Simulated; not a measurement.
# NaNbO3 (Lueshite): the dielectric response by several routes, part 2 of 2

How strongly does NaNbO3 (Lueshite) screen? Routes: perturbation theory, a sum over states and the RPA step of G0W0.

Linear response on LDA, plane waves, PAW. Known limits of the many-body steps: not at the basis limit; no spin-orbit coupling; coarse k mesh.

So far. Step 2 (Response to a homogeneous field): One over ε∞ averages 0.17, under the quarter of exact exchange in PBE0, which by this rule of thumb may open the gap too far. Step 3 (Independent-particle spectrum): The sum gives ε∞ = 6.20 without local fields.

The database entry behind the starting cell is an old determination (1925), so it need not match the best structure at ambient conditions.

## Step 3: Independent-particle spectrum (continued)

Level of this step: independent-particle optics on LDA, plane waves, PAW.

The loss function, xx=yy=zz has structure finer than the step of the table below, so its rows give means over 0.5 eV, whole bins alone (the curve runs from 0 to 25 eV). Peaks (eV: height): 6.40: 0.555, 11.50: 0.461, 13.40: 0.778, 17.20: 1.03, 21.40: 1.37, 23.70: 1.02.

Independent particles, no local fields, Gaussian width 0.2 eV. The loss function, xx=yy=zz by photon energy; means over each step:

photon energy (eV), loss function, xx=yy=zz and a bar:
```
      1.5       0.00 
      2.0       0.00 
      2.5       0.02 
      3.0       0.05 #
      3.5       0.06 ##
      4.0       0.08 ##
      4.5       0.10 ##
      5.0       0.12 ###
      5.5       0.13 ###
      6.0       0.31 #######
      6.5       0.45 ###########
      7.0       0.16 ####
      7.5       0.19 ####
      8.0       0.18 ####
      8.5       0.18 ####
      9.0       0.22 #####
      9.5       0.32 ########
     10.0       0.37 #########
     10.5       0.40 ##########
     11.0       0.41 ##########
     11.5       0.44 ###########
     12.0       0.31 ########
     12.5       0.41 ##########
     13.0       0.64 ###############
     13.5       0.76 ##################
     14.0       0.66 ################
     14.5       0.52 ############
     15.0       0.42 ##########
     15.5       0.53 #############
     16.0       0.74 ##################
     16.5       0.70 #################
     17.0       0.84 ####################
     17.5       0.70 #################
     18.0       0.58 ##############
     18.5       0.63 ###############
     19.0       0.57 ##############
     19.5       0.58 ##############
     20.0       0.57 ##############
     20.5       0.78 ###################
     21.0       0.94 #######################
     21.5       1.24 ##############################
     22.0       1.07 ##########################
     22.5       1.02 #########################
     23.0       0.88 #####################
     23.5       0.91 ######################
     24.0       0.93 ######################
     24.5       0.86 #####################
```

Independent particles, no local fields, Gaussian width 0.2 eV. Table of ε₁, xx=yy=zz by photon energy:

photon energy (eV), ε₁, xx=yy=zz and a bar from the least value:
```
        0        6.1 #######################
        1        6.4 #######################
        2        7.6 ###########################
        3        8.6 ##############################
        4        6.2 #######################
        5        3.1 #############
        6       -1.3 
        7        3.3 ##############
        8        2.7 ############
        9        0.5 ######
       10        0.3 #####
       11        0.6 ######
       12        1.3 ########
       13       -0.1 ###
       14        0.6 ######
       15        1.1 #######
       16        0.3 #####
       17        0.2 #####
       18        0.8 ######
       19        0.9 ######
       20        0.6 ######
       21        0.1 ####
       22        0.4 #####
       23        0.6 ######
       24        0.5 #####
       25        0.6 ######
```

## Step 4: RPA screening from the G0W0 run

Now the one-shot GW correction: screening in the RPA, then the self-energy of the levels asked for.

This step: G0W0 on LDA, plane waves, PAW.

input.yaml

```yaml
crystal:
  lattice:
    - [3.906, 0.0, 0.0]
    - [0.0, 3.906, 0.0]
    - [0.0, 0.0, 3.906]
  atoms:
    - { symbol: Na, position: [0.0, 0.0, 0.0] }
    - { symbol: Nb, position: [0.5, 0.5, 0.5] }
    - { symbol: O, position: [0.5, 0.5, 0.0] }
    - { symbol: O, position: [0.0, 0.5, 0.5] }
    - { symbol: O, position: [0.5, 0.0, 0.5] }
kpoints:
  mp_grid: { grid: [4, 4, 4] }
hamiltonian:
  xc: lda
scf:
  occupations: { method: fixed }
gw:
  n_empty_bands: 472
  ecut_chi: 230.0
  qp_bands: [v2, c2]
  qp_kpoints: band_edges
  screening: { model: contour_deformation }
```

On the command line:

```
$ dft run input.yaml --threads 2 --pin off --max-ram 92160MiB --backend cuda --events-out ev --progress --plain --runs-dir out --devices 1 --max-vram 13GiB  # rebuilt from the run's record
```

Numbers of over 12 decimals in the logs are rounded to 6 here.

Log:

```text
GPUs: using 1 of 1 available (devices: 1).
[...]
GPU FFT provider: cuFFT
GPU libraries: cuBLAS 13.8.2, cuFFT 12.4.0, cuSOLVER 12.3.4
Crystal: 5 atoms, lattice volume = 59.593 Å³
Basis set: ecut = 420 eV, 1189 PW (Γ)
Bands: 25, of which v1, the nominal top of the filled ones, is band 20 counted from 1 (19 counted from 0)
Symmetry: 48 space group operations
[...]
k-points: 10 of 64
[...]
1    22     10.6801   -14.4540    -5.0547   -20.3924  0.7435    11.5805    11.5638  root
[...]
9    19      7.4615   -26.0648     4.3309   -21.2448  0.7091     6.9670     6.9723  root
     9    20      7.4615   -26.0648     4.3309   -21.2448  0.7091     6.9670     6.9723  root
     9    21     13.2990   -14.5903    -6.7824   -22.3090  0.6887    14.2617    14.2353  root
     9    22     13.2990   -14.5903    -6.7824   -22.3090  0.6887    14.2617    14.2353  root
[key lines of the parts left out:]
SCF converged after 7 iterations
Free energy (F): -7580.105888 eV
Fermi energy:    7.461454 eV
```

Elapsed: 12 s, on 1 × NVIDIA H100 80GB HBM3 (shared by 6 runs) with 2 threads of AMD EPYC 7R13 (Zen 3), shared host; peak memory 1.5 GiB; 15 s of CPU time.

Numbers from this step:

| Property | Result |
| --- | --- |
| bands summed | 492 |
| RPA ε∞ on this mesh (eigenvalues) | 6.777, 6.777, 6.777 |
| plane waves in the screening matrix | 461 |
| G0W0 gap on the mesh | 3.047 eV |
| k of the valence top | -0.5, -0.5, -0.5 |
| k of the conduction bottom | 0, 0, 0 |
| starting gap on the mesh | 1.651 eV |
| least direct G0W0 gap on the computed points | 3.856 eV |

The gap on the mesh goes from 1.65 eV to 3.05 eV, a correction of +1.40 eV. Between the two edge states, bare exchange in place of the xc potential would open the gap by 10.88 eV, and correlation takes back 9.49 eV.

Mean over the mesh in bins of 0.25 1/Å. The static inverse dielectric function, diagonal by length of q+G:

| length of q+G (Å⁻¹) | static inverse dielectric function, diagonal |
| --- | --- |
| 0.51 | 0.251 |
| 0.74 | 0.317 |
| 1.25 | 0.457 |
| 1.49 | 0.521 |
| 2.02 | 0.647 |
| 2.25 | 0.689 |
| 2.51 | 0.733 |
| 3.00 | 0.798 |
| 3.26 | 0.825 |
| 3.51 | 0.847 |
| 4.01 | 0.880 |
| 4.26 | 0.894 |
| 4.76 | 0.917 |
| 5.00 | 0.927 |
| 5.25 | 0.935 |
| 5.76 | 0.950 |
| 6.01 | 0.957 |
| 6.26 | 0.962 |
| 6.75 | 0.972 |
| 6.99 | 0.976 |
| 7.49 | 0.983 |
| 7.70 | 0.985 |

## Step 5: The values together

Times are wall times on 1 × NVIDIA H100 80GB HBM3 (shared by 6 runs) with 2 threads of AMD EPYC 7R13 (Zen 3), shared host, good to a factor of about two.

| method | mesh | ε∞, low | middle | high | mean | time |
| --- | --- | --- | --- | --- | --- | --- |
| perturbation theory (local fields and xc kernel) | 6×6×6 (response on 512 points) | 6.02 | 6.02 | 6.02 | 6.02 | 12 s |
| sum over states (no local fields) | 6×6×6 | 6.20 | 6.20 | 6.20 | 6.20 | 14 s |
| RPA with local fields, on the GW mesh | 4×4×4 | 6.78 | 6.78 | 6.78 | 6.78 | 12 s |

## Step 6: Results

```
perturbation theory (local fields and xc kernel) : 6.02, 6.02, 6.02
sum over states (no local fields)                : 6.20, 6.20, 6.20
RPA with local fields, on the GW mesh            : 6.78, 6.78, 6.78
```

**Reading.** Mean Born effective charge: Na1 1.13, Nb2 9.37, O3 -3.50 e. Distinct peaks of the ε₂, xx=yy=zz stand at 5.5, 8.9 and 12.2 eV; the one at 5.5 eV is strongest. The most distinct maxima of the loss function, xx=yy=zz lie at 6.4, 13.4, 17.2, 21.4 and 23.7 eV, the highest at 21.4 eV. The sum without local fields gives 6.20 in the mean against 6.02 by perturbation theory; local fields lower ε∞ and the xc kernel gives part of it back, though the sum also carries the error of its own mesh. The RPA values on the 4×4×4 mesh average 1.13 times those of perturbation theory (means 6.78 and 6.02). Without the xc kernel RPA should lie a little lower; it lies higher here. Perturbation theory sums its response on a denser mesh of its own, so the coarser sum of the GW run is the likely cause. LDA usually puts the gap too low, which tends to raise ε∞. Ions are clamped, so the lattice part of the static constant is not in these numbers.

[Paths, hosts, dates, memory and timing lines, banners, echoed tables and standing remarks are left out of the program output.]

[Logs are printed without paths, hosts, clocks, repeated set-up lines and the standing remarks that a program may print on its own settings, such as how far it seeks lower states.]

[Runs of the session that timed out or met a known fault of the program may be left out.]

[Cells called generated may have been cut or substituted from an entry of the Crystallography Open Database or the Materials Project.]

[Hosts, paths, dates, database ids (printed as entryN), source tags and the programs' standing remarks are cut or masked in the printed files.]
